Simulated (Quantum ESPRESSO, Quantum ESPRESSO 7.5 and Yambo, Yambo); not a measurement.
## Quasiparticle gap of TlBr (Pm-3m) in Yambo

How does a plane-wave GW calculation on TlBr (Pm-3m) run from the first input to the gap?

Calculated with Quantum ESPRESSO 7.5 and Yambo 5.3.0; PBE and many-body steps on it, plane waves.

### 1. Starting point

The structure is cubic, space group Pm-3m (No. 221). The conventional cell has a = 3.980 Å, b = 3.980 Å, c = 3.980 Å, α = 90.00°, β = 90.00°, γ = 90.00°. Nearest to Tl lie 8 Br at 3.45 Å. Br has 8 Tl at 3.45 Å nearest. Farther neighbours and most contacts between anions are not listed.

The cell and positions come from the Crystallography Open Database and are kept as given unless a step says otherwise. Spin-orbit coupling is left out unless a step names it.

### 2. Ground state

This step: Quantum ESPRESSO 7.5; DFT, PBE, plane waves, norm-conserving pseudopotentials.

The ground-state density comes first.

The input, pw.in:

```
&control
  calculation = 'scf'
  prefix = 'x'
  outdir = 'o'
  pseudo_dir = 'pseudo'
/
&system
  ibrav = 0
  nat = 2
  ntyp = 2
  ecutwfc = 54.0
  nbnd = 15
  force_symmorphic = .true.
/
&electrons
  conv_thr = 1e-10
  electron_maxstep = 80
  mixing_beta = 0.5
/
ATOMIC_SPECIES
  Tl 204.38 Tl.upf
  Br 79.904 Br.upf
CELL_PARAMETERS angstrom
  3.9800000000 0.0000000000 0.0000000000
  0.0000000000 3.9800000000 0.0000000000
  0.0000000000 0.0000000000 3.9800000000
ATOMIC_POSITIONS crystal
  Tl 0.0000000000 0.0000000000 0.0000000000
  Br 0.5000000000 0.5000000000 0.5000000000
K_POINTS automatic
  6 6 6 0 0 0
```

Started as:

```
$ OMP_NUM_THREADS=1 mpirun -n 4 pw.x -nk 4 -in pw.in > pw.out
```

The log of the run:

```text
Program PWSCF v.7.5 starts

     This program is part of the open-source Quantum ESPRESSO suite
     for quantum simulation of materials; please cite
         "P. Giannozzi et al., J. Phys.:Condens. Matter 21 395502 (2009);
         "P. Giannozzi et al., J. Phys.:Condens. Matter 29 465901 (2017);
         "P. Giannozzi et al., J. Chem. Phys. 152 154105 (2020);
     in publications or presentations arising from this work. More details at
     Message from routine setup:
     using ibrav=0 with symmetry is DISCOURAGED, use correct ibrav instead

     G-vector sticks info

     bravais-lattice index     =            0
     lattice parameter (alat)  =       7.5211  a.u.
     unit-cell volume          =     425.4473 (a.u.)^3
     number of atoms/cell      =            2
     number of atomic types    =            2
     number of electrons       =        20.00
     number of Kohn-Sham states=           15
     kinetic-energy cutoff     =      54.0000  Ry
     charge density cutoff     =     216.0000  Ry
     scf convergence threshold =      1.0E-10
     mixing beta               =       0.5000
     number of iterations used =            8  plain     mixing
     Exchange-correlation= PBE
                           (   1   4   3   4   0   0   0)

     celldm(1)=   7.521110  celldm(2)=   0.000000  celldm(3)=   0.000000
     celldm(4)=   0.000000  celldm(5)=   0.000000  celldm(6)=   0.000000

     crystal axes: (cart. coord. in units of alat)
               a(1) = (   1.000000   0.000000   0.000000 )
               a(2) = (   0.000000   1.000000   0.000000 )
               a(3) = (   0.000000   0.000000   1.000000 )

     reciprocal axes: (cart. coord. in units 2 pi/alat)
               b(1) = (  1.000000  0.000000  0.000000 )
               b(2) = (  0.000000  1.000000  0.000000 )
               b(3) = (  0.000000  0.000000  1.000000 )
     Pseudo is Norm-conserving + core correction, Zval = 13.0
     Generated using ONCVPSP code by D. R. Hamann
     Using radial grid of 2032 points,  6 beta functions with:
     Pseudo is Norm-conserving + core correction, Zval =  7.0
     Generated using ONCVPSP code by D. R. Hamann
     Using radial grid of 1098 points,  6 beta functions with:
     Tl               13.00   204.38000     Tl( 1.00)
     Br                7.00    79.90400     Br( 1.00)

     48 Sym. Ops., with inversion, found

   Cartesian axes

     site n.     atom                  positions (alat units)
         1        Tl     tau(   1) = (   0.0000000   0.0000000   0.0000000  )
         2        Br     tau(   2) = (   0.5000000   0.5000000   0.5000000  )

     number of k points=    20
                       cart. coord. in units 2pi/alat
        k(    1) = (   0.0000000   0.0000000   0.0000000), wk =   0.0092593
        k(    2) = (   0.0000000   0.0000000   0.1666667), wk =   0.0555556
        k(    3) = (   0.0000000   0.0000000   0.3333333), wk =   0.0555556
        k(    4) = (   0.0000000   0.0000000  -0.5000000), wk =   0.0277778
        k(    5) = (   0.0000000   0.1666667   0.1666667), wk =   0.1111111
        k(    6) = (   0.0000000   0.1666667   0.3333333), wk =   0.2222222
        k(    7) = (   0.0000000   0.1666667  -0.5000000), wk =   0.1111111
        k(    8) = (   0.0000000   0.3333333   0.3333333), wk =   0.1111111
        k(    9) = (   0.0000000   0.3333333  -0.5000000), wk =   0.1111111
        k(   10) = (   0.0000000  -0.5000000  -0.5000000), wk =   0.0277778
     [... 8 further rows ...]
        k(   19) = (   0.3333333  -0.5000000  -0.5000000), wk =   0.0555556
        k(   20) = (  -0.5000000  -0.5000000  -0.5000000), wk =   0.0092593

     Dense  grid:    22887 G-vectors     FFT dimensions: (  36,  36,  36)

     Initial potential from superposition of free atoms

     starting charge      19.9950, renormalised to      20.0000
     Starting wfcs are   13 randomized atomic wfcs +    2 random wfcs

     per-process dynamical memory:    18.6 Mb

     Self-consistent Calculation

     iteration #  1     ecut=    54.00 Ry     beta= 0.50

     Threshold (ethr) on eigenvalues was too large:
     Diagonalizing with lowered threshold

     total energy              =    -153.18853904 Ry
     estimated scf accuracy    <       0.05601606 Ry

     iteration #  2     ecut=    54.00 Ry     beta= 0.50

     total energy              =    -153.20247959 Ry
     estimated scf accuracy    <       0.00331716 Ry

     iteration #  3     ecut=    54.00 Ry     beta= 0.50

     total energy              =    -153.20288525 Ry
     estimated scf accuracy    <       0.00048202 Ry

     iteration #  4     ecut=    54.00 Ry     beta= 0.50

     total energy              =    -153.20292986 Ry
     estimated scf accuracy    <       0.00001431 Ry

     iteration #  5     ecut=    54.00 Ry     beta= 0.50

     total energy              =    -153.20292925 Ry
     estimated scf accuracy    <       0.00000598 Ry

     iteration #  6     ecut=    54.00 Ry     beta= 0.50

     total energy              =    -153.20293013 Ry
     estimated scf accuracy    <       0.00000592 Ry

     iteration #  7     ecut=    54.00 Ry     beta= 0.50

     total energy              =    -153.20293057 Ry
     estimated scf accuracy    <       0.00000031 Ry

     iteration #  8     ecut=    54.00 Ry     beta= 0.50

     total energy              =    -153.20293065 Ry
     estimated scf accuracy    <          1.8E-09 Ry

     iteration #  9     ecut=    54.00 Ry     beta= 0.50

     total energy              =    -153.20293065 Ry
     estimated scf accuracy    <          3.1E-10 Ry

     iteration # 10     ecut=    54.00 Ry     beta= 0.50

     total energy              =    -153.20293065 Ry
     estimated scf accuracy    <          9.8E-10 Ry

     iteration # 11     ecut=    54.00 Ry     beta= 0.50

     End of self-consistent calculation

          k = 0.0000 0.0000 0.0000 (  2897 PWs)   bands (ev):

    -8.4065  -4.7715  -4.7715  -4.5946  -4.5946  -4.5946   0.6771   4.0290
     4.0290   4.0290  12.3471  12.3471  12.5534  12.5534  12.5534

          k = 0.0000 0.0000 0.1667 (  2869 PWs)   bands (ev):

    -8.3503  -4.7689  -4.7386  -4.6098  -4.6098  -4.5933   0.4487   4.1436
     4.1436   4.1859  10.5344  12.1829  12.1829  12.5219  13.8508

          k = 0.0000 0.0000 0.3333 (  2846 PWs)   bands (ev):

    -8.2323  -4.7637  -4.6750  -4.6399  -4.6399  -4.5905   0.0060   4.3918
     4.3918   4.7366   8.3753  11.4562  11.4562  12.9940  16.1945

          k = 0.0000 0.0000-0.5000 (  2874 PWs)   bands (ev):

     [... further k-points ...]

     highest occupied, lowest unoccupied level (ev):     5.3267    7.1898

!    total energy              =    -153.20293065 Ry
     estimated scf accuracy    <          9.6E-12 Ry

     The total energy is the sum of the following terms:
     one-electron contribution =     -30.89297102 Ry
     hartree contribution      =      28.05995662 Ry
     xc contribution           =     -48.72491972 Ry
     ewald contribution        =    -101.64499653 Ry

     convergence has been achieved in  11 iterations

     XML data file, charge density, pseudopotentials, collected wavefunctions

=------------------------------------------------------------------------------=
   JOB DONE.
=------------------------------------------------------------------------------=
```

The job ended after 4.3 s (4 MPI ranks of Arm Neoverse V1, shared host; peak memory 0.22 GiB; 17 s of CPU time).

This step gave:

* total energy: -2084.4321 eV
* gap: 1.863 eV
* k of the valence top: 0, 0, -0.5
* k of the conduction bottom: 0, 0, -0.5
* least direct gap: 1.863 eV

The gap is direct, at (0.000, 0.000, -0.500).

### 3. Bands along the symmetry lines

Levels along a band path, at the cheap level, show where the edges lie and whether the meshes to come will hold them.

The input, pw.in:

```
&control
  calculation = 'bands'
  prefix = 'x'
  outdir = 'o'
  pseudo_dir = 'pseudo'
/
&system
  ibrav = 0
  nat = 2
  ntyp = 2
  ecutwfc = 54.0
  nbnd = 16
  force_symmorphic = .true.
/
&electrons
  conv_thr = 1e-9
  electron_maxstep = 80
  diago_full_acc = .true.
  diago_thr_init = 5e-6
/
ATOMIC_SPECIES
  Tl 204.38 Tl.upf
  Br 79.904 Br.upf
CELL_PARAMETERS angstrom
  3.9800000000 0.0000000000 0.0000000000
  0.0000000000 3.9800000000 0.0000000000
  0.0000000000 0.0000000000 3.9800000000
ATOMIC_POSITIONS crystal
  Tl 0.0000000000 0.0000000000 0.0000000000
  Br 0.5000000000 0.5000000000 0.5000000000
K_POINTS crystal
  50
  0.00000000 0.00000000 0.00000000 1
  0.00000000 0.06250000 0.00000000 1
  0.00000000 0.12500000 0.00000000 1
  0.00000000 0.18750000 0.00000000 1
  0.00000000 0.25000000 0.00000000 1
  0.00000000 0.31250000 0.00000000 1
  0.00000000 0.37500000 0.00000000 1
  0.00000000 0.43750000 0.00000000 1
  0.00000000 0.50000000 0.00000000 1
  0.06250000 0.50000000 0.00000000 1
  0.12500000 0.50000000 0.00000000 1
  0.18750000 0.50000000 0.00000000 1
  0.25000000 0.50000000 0.00000000 1
  0.31250000 0.50000000 0.00000000 1
  0.37500000 0.50000000 0.00000000 1
  0.43750000 0.50000000 0.00000000 1
  0.50000000 0.50000000 0.00000000 1
  0.43750000 0.43750000 0.00000000 1
  0.37500000 0.37500000 0.00000000 1
  0.31250000 0.31250000 0.00000000 1
  0.25000000 0.25000000 0.00000000 1
  0.18750000 0.18750000 0.00000000 1
  0.12500000 0.12500000 0.00000000 1
  0.06250000 0.06250000 0.00000000 1
  0.00000000 0.00000000 0.00000000 1
  0.06250000 0.06250000 0.06250000 1
  0.12500000 0.12500000 0.12500000 1
  0.18750000 0.18750000 0.18750000 1
  0.25000000 0.25000000 0.25000000 1
  0.31250000 0.31250000 0.31250000 1
  0.37500000 0.37500000 0.37500000 1
  0.43750000 0.43750000 0.43750000 1
  0.50000000 0.50000000 0.50000000 1
  0.43750000 0.50000000 0.43750000 1
  0.37500000 0.50000000 0.37500000 1
  0.31250000 0.50000000 0.31250000 1
  0.25000000 0.50000000 0.25000000 1
  0.18750000 0.50000000 0.18750000 1
  0.12500000 0.50000000 0.12500000 1
  0.06250000 0.50000000 0.06250000 1
  0.00000000 0.50000000 0.00000000 1
  0.50000000 0.50000000 0.50000000 1
  0.50000000 0.50000000 0.43750000 1
  0.50000000 0.50000000 0.37500000 1
  0.50000000 0.50000000 0.31250000 1
  0.50000000 0.50000000 0.25000000 1
  0.50000000 0.50000000 0.18750000 1
  0.50000000 0.50000000 0.12500000 1
  0.50000000 0.50000000 0.06250000 1
  0.50000000 0.50000000 0.00000000 1
```

The log of the run:

```text
[banner, memory and clock lines left out]
Program PWSCF v.7.5 starts

     Atomic positions and unit cell read from directory:
     o/x.save/

     Message from routine setup:
     using ibrav=0 with symmetry is DISCOURAGED, use correct ibrav instead

     G-vector sticks info

     bravais-lattice index     =            0
     lattice parameter (alat)  =       7.5211  a.u.
     unit-cell volume          =     425.4473 (a.u.)^3
     number of atoms/cell      =            2
     number of atomic types    =            2
     number of electrons       =        20.00
     number of Kohn-Sham states=           16
     kinetic-energy cutoff     =      54.0000  Ry
     charge density cutoff     =     216.0000  Ry
     Exchange-correlation= PBE
                           (   1   4   3   4   0   0   0)

     celldm(1)=   7.521110  celldm(2)=   0.000000  celldm(3)=   0.000000
     celldm(4)=   0.000000  celldm(5)=   0.000000  celldm(6)=   0.000000

     crystal axes: (cart. coord. in units of alat)
               a(1) = (   1.000000   0.000000   0.000000 )
               a(2) = (   0.000000   1.000000   0.000000 )
               a(3) = (   0.000000   0.000000   1.000000 )

     reciprocal axes: (cart. coord. in units 2 pi/alat)
               b(1) = (  1.000000  0.000000  0.000000 )
               b(2) = (  0.000000  1.000000  0.000000 )
               b(3) = (  0.000000  0.000000  1.000000 )
     Pseudo is Norm-conserving + core correction, Zval = 13.0
     Generated using ONCVPSP code by D. R. Hamann
     Using radial grid of 2032 points,  6 beta functions with:
     Pseudo is Norm-conserving + core correction, Zval =  7.0
     Generated using ONCVPSP code by D. R. Hamann
     Using radial grid of 1098 points,  6 beta functions with:
     Tl               13.00   204.38000     Tl( 1.00)
     Br                7.00    79.90400     Br( 1.00)

     48 Sym. Ops., with inversion, found

   Cartesian axes

     site n.     atom                  positions (alat units)
         1        Tl     tau(   1) = (   0.0000000   0.0000000   0.0000000  )
         2        Br     tau(   2) = (   0.5000000   0.5000000   0.5000000  )

     number of k points=    50
                       cart. coord. in units 2pi/alat
        k(    1) = (   0.0000000   0.0000000   0.0000000), wk =   0.0400000
        k(    2) = (   0.0000000   0.0625000   0.0000000), wk =   0.0400000
        k(    3) = (   0.0000000   0.1250000   0.0000000), wk =   0.0400000
[...]
[... 38 further rows ...]
        k(   49) = (   0.5000000   0.5000000   0.0625000), wk =   0.0400000
        k(   50) = (   0.5000000   0.5000000   0.0000000), wk =   0.0400000

     Dense  grid:    22887 G-vectors     FFT dimensions: (  36,  36,  36)

     The potential is recalculated from file :
     o/x.save/charge-density

     Starting wfcs are   13 randomized atomic wfcs +    3 random wfcs

     Band Structure Calculation

     End of band structure calculation

          k = 0.0000 0.0000 0.0000 (  2897 PWs)   bands (ev):

    -8.4065  -4.7714  -4.7714  -4.5946  -4.5946  -4.5946   0.6771   4.0290
     4.0290   4.0290  12.3471  12.3471  12.5534  12.5534  12.5534  16.4748

          k = 0.0000 0.0625 0.0000 (  2865 PWs)   bands (ev):

    -8.3981  -4.7710  -4.7664  -4.5969  -4.5969  -4.5944   0.6422   4.0461
[...]
k = 0.0000 0.1250 0.0000 (  2857 PWs)   bands (ev):

[...]
k = 0.5000 0.5000 0.0625 (  2828 PWs)   bands (ev):

[...]
k = 0.5000 0.5000 0.0000 (  2832 PWs)   bands (ev):

    -8.0569  -4.6987  -4.6379  -4.6379  -4.5985  -4.5434   1.5778   2.4022
     2.4022   4.6131  10.2024  10.2024  12.7118  13.0282  15.6691  15.8488

     XML data file, pseudopotentials, collected wavefunctions
```

Wall time 3.1 s (4 MPI ranks); peak memory 0.2 GiB.

This step gave:

```
gap                        : 1.863 eV
k of the valence top       : 0, 0.5, 0
k of the conduction bottom : 0, 0.5, 0
least direct gap           : 1.863 eV
```

The gap is 1.863 eV, as in the run before at this level.

Electronic bands along the path, in eV, zero at the top of the highest filled band:

| point | band 7 | band 8 | band 9 | band 10 | band 11 | band 12 | band 13 | band 14 |
| --- | --- | --- | --- | --- | --- | --- | --- | --- |
| Γ | -4.65 | -1.30 | -1.30 | -1.30 | 7.02 | 7.02 | 7.23 | 7.23 |
| halfway | -5.10 | -1.06 | -1.06 | -0.92 | 4.08 | 6.49 | 6.49 | 7.40 |
| X | -5.53 | -0.80 | -0.80 | 0.00 | 1.86 | 5.77 | 5.77 | 8.04 |
| halfway | -5.00 | -2.09 | -1.12 | -0.76 | 3.40 | 5.11 | 6.39 | 8.69 |
| M | -3.75 | -2.92 | -2.92 | -0.71 | 4.88 | 4.88 | 7.39 | 7.70 |
| halfway | -4.99 | -2.18 | -0.91 | -0.37 | 3.63 | 5.45 | 6.50 | 8.66 |
| Γ | -4.65 | -1.30 | -1.30 | -1.30 | 7.02 | 7.02 | 7.23 | 7.23 |
| halfway | -4.73 | -1.84 | -1.84 | -0.57 | 4.45 | 4.45 | 4.91 | 10.01 |
| R | -2.76 | -1.92 | -1.92 | -1.92 | 2.15 | 2.15 | 2.15 | 12.81 |
| halfway | -4.47 | -2.06 | -1.43 | -1.39 | 3.49 | 3.65 | 5.83 | 9.77 |
| X | -5.53 | -0.80 | -0.80 | 0.00 | 1.86 | 5.77 | 5.77 | 8.04 |
| jump to R | -2.76 | -1.92 | -1.92 | -1.92 | 2.15 | 2.15 | 2.15 | 12.81 |
| halfway | -3.34 | -2.49 | -2.49 | -1.38 | 3.42 | 3.42 | 4.13 | 9.71 |
| M | -3.75 | -2.92 | -2.92 | -0.71 | 4.88 | 4.88 | 7.39 | 7.70 |

The electronic bands as a text plot (rows in eV, shown from -8.0 to 7.2 only):

```
    6.9 |+++         +  +++   +++++                             +
    6.3 |+  +++    ++      +++ +++ +++               ++++      +
    5.6 | +    ++++         ++++                    +   ++
    5.0 |  +       +++++++++         ++++++           ++      + +
    4.4 |   +        +  ++    +         ++        ++ +       + +
    3.7 |                 ++++            +++    +  +        ++
    3.1 |    +     ++                      ++    +++ +++    +
    2.5 |     +   +                          +  ++      + ++
    1.8 |      +++                            ++         +
    1.2 |
    0.6 |
   -0.1 |      ****         **        **                **
   -0.7 |   ********************     *  **           *****     **
   -1.3 |****     * *     *   ********    *       ******    ***
   -2.0 |          ***      ***       ****************    **
   -2.6 |            ** ****                  ***         * *****
   -3.2 |              *                     *   *         ****
   -3.9 |             ****                 **     **           **
   -4.5 |**          *    *     *****   ***         *
   -5.1 |  ****   ***      *****     ***             ***
   -5.8 |      ***                                      **
   -6.4 |
   -7.0 |
   -7.7 |
         Γ      X      M          Γ            R        X|R     M
```

[end of part 1 of 3]

[Paths, hosts, dates, memory and timing lines, banners, echoed tables and standing remarks are left out of the program output.]

[Logs are printed without paths, hosts, clocks, repeated set-up lines and the standing remarks that a program may print on its own settings, such as how far it seeks lower states.]

[Runs of the session that timed out or met a known fault of the program may be left out.]

[Hosts, paths, dates, database ids (printed as entryN), source tags and the programs' standing remarks are cut or masked in the printed files.]
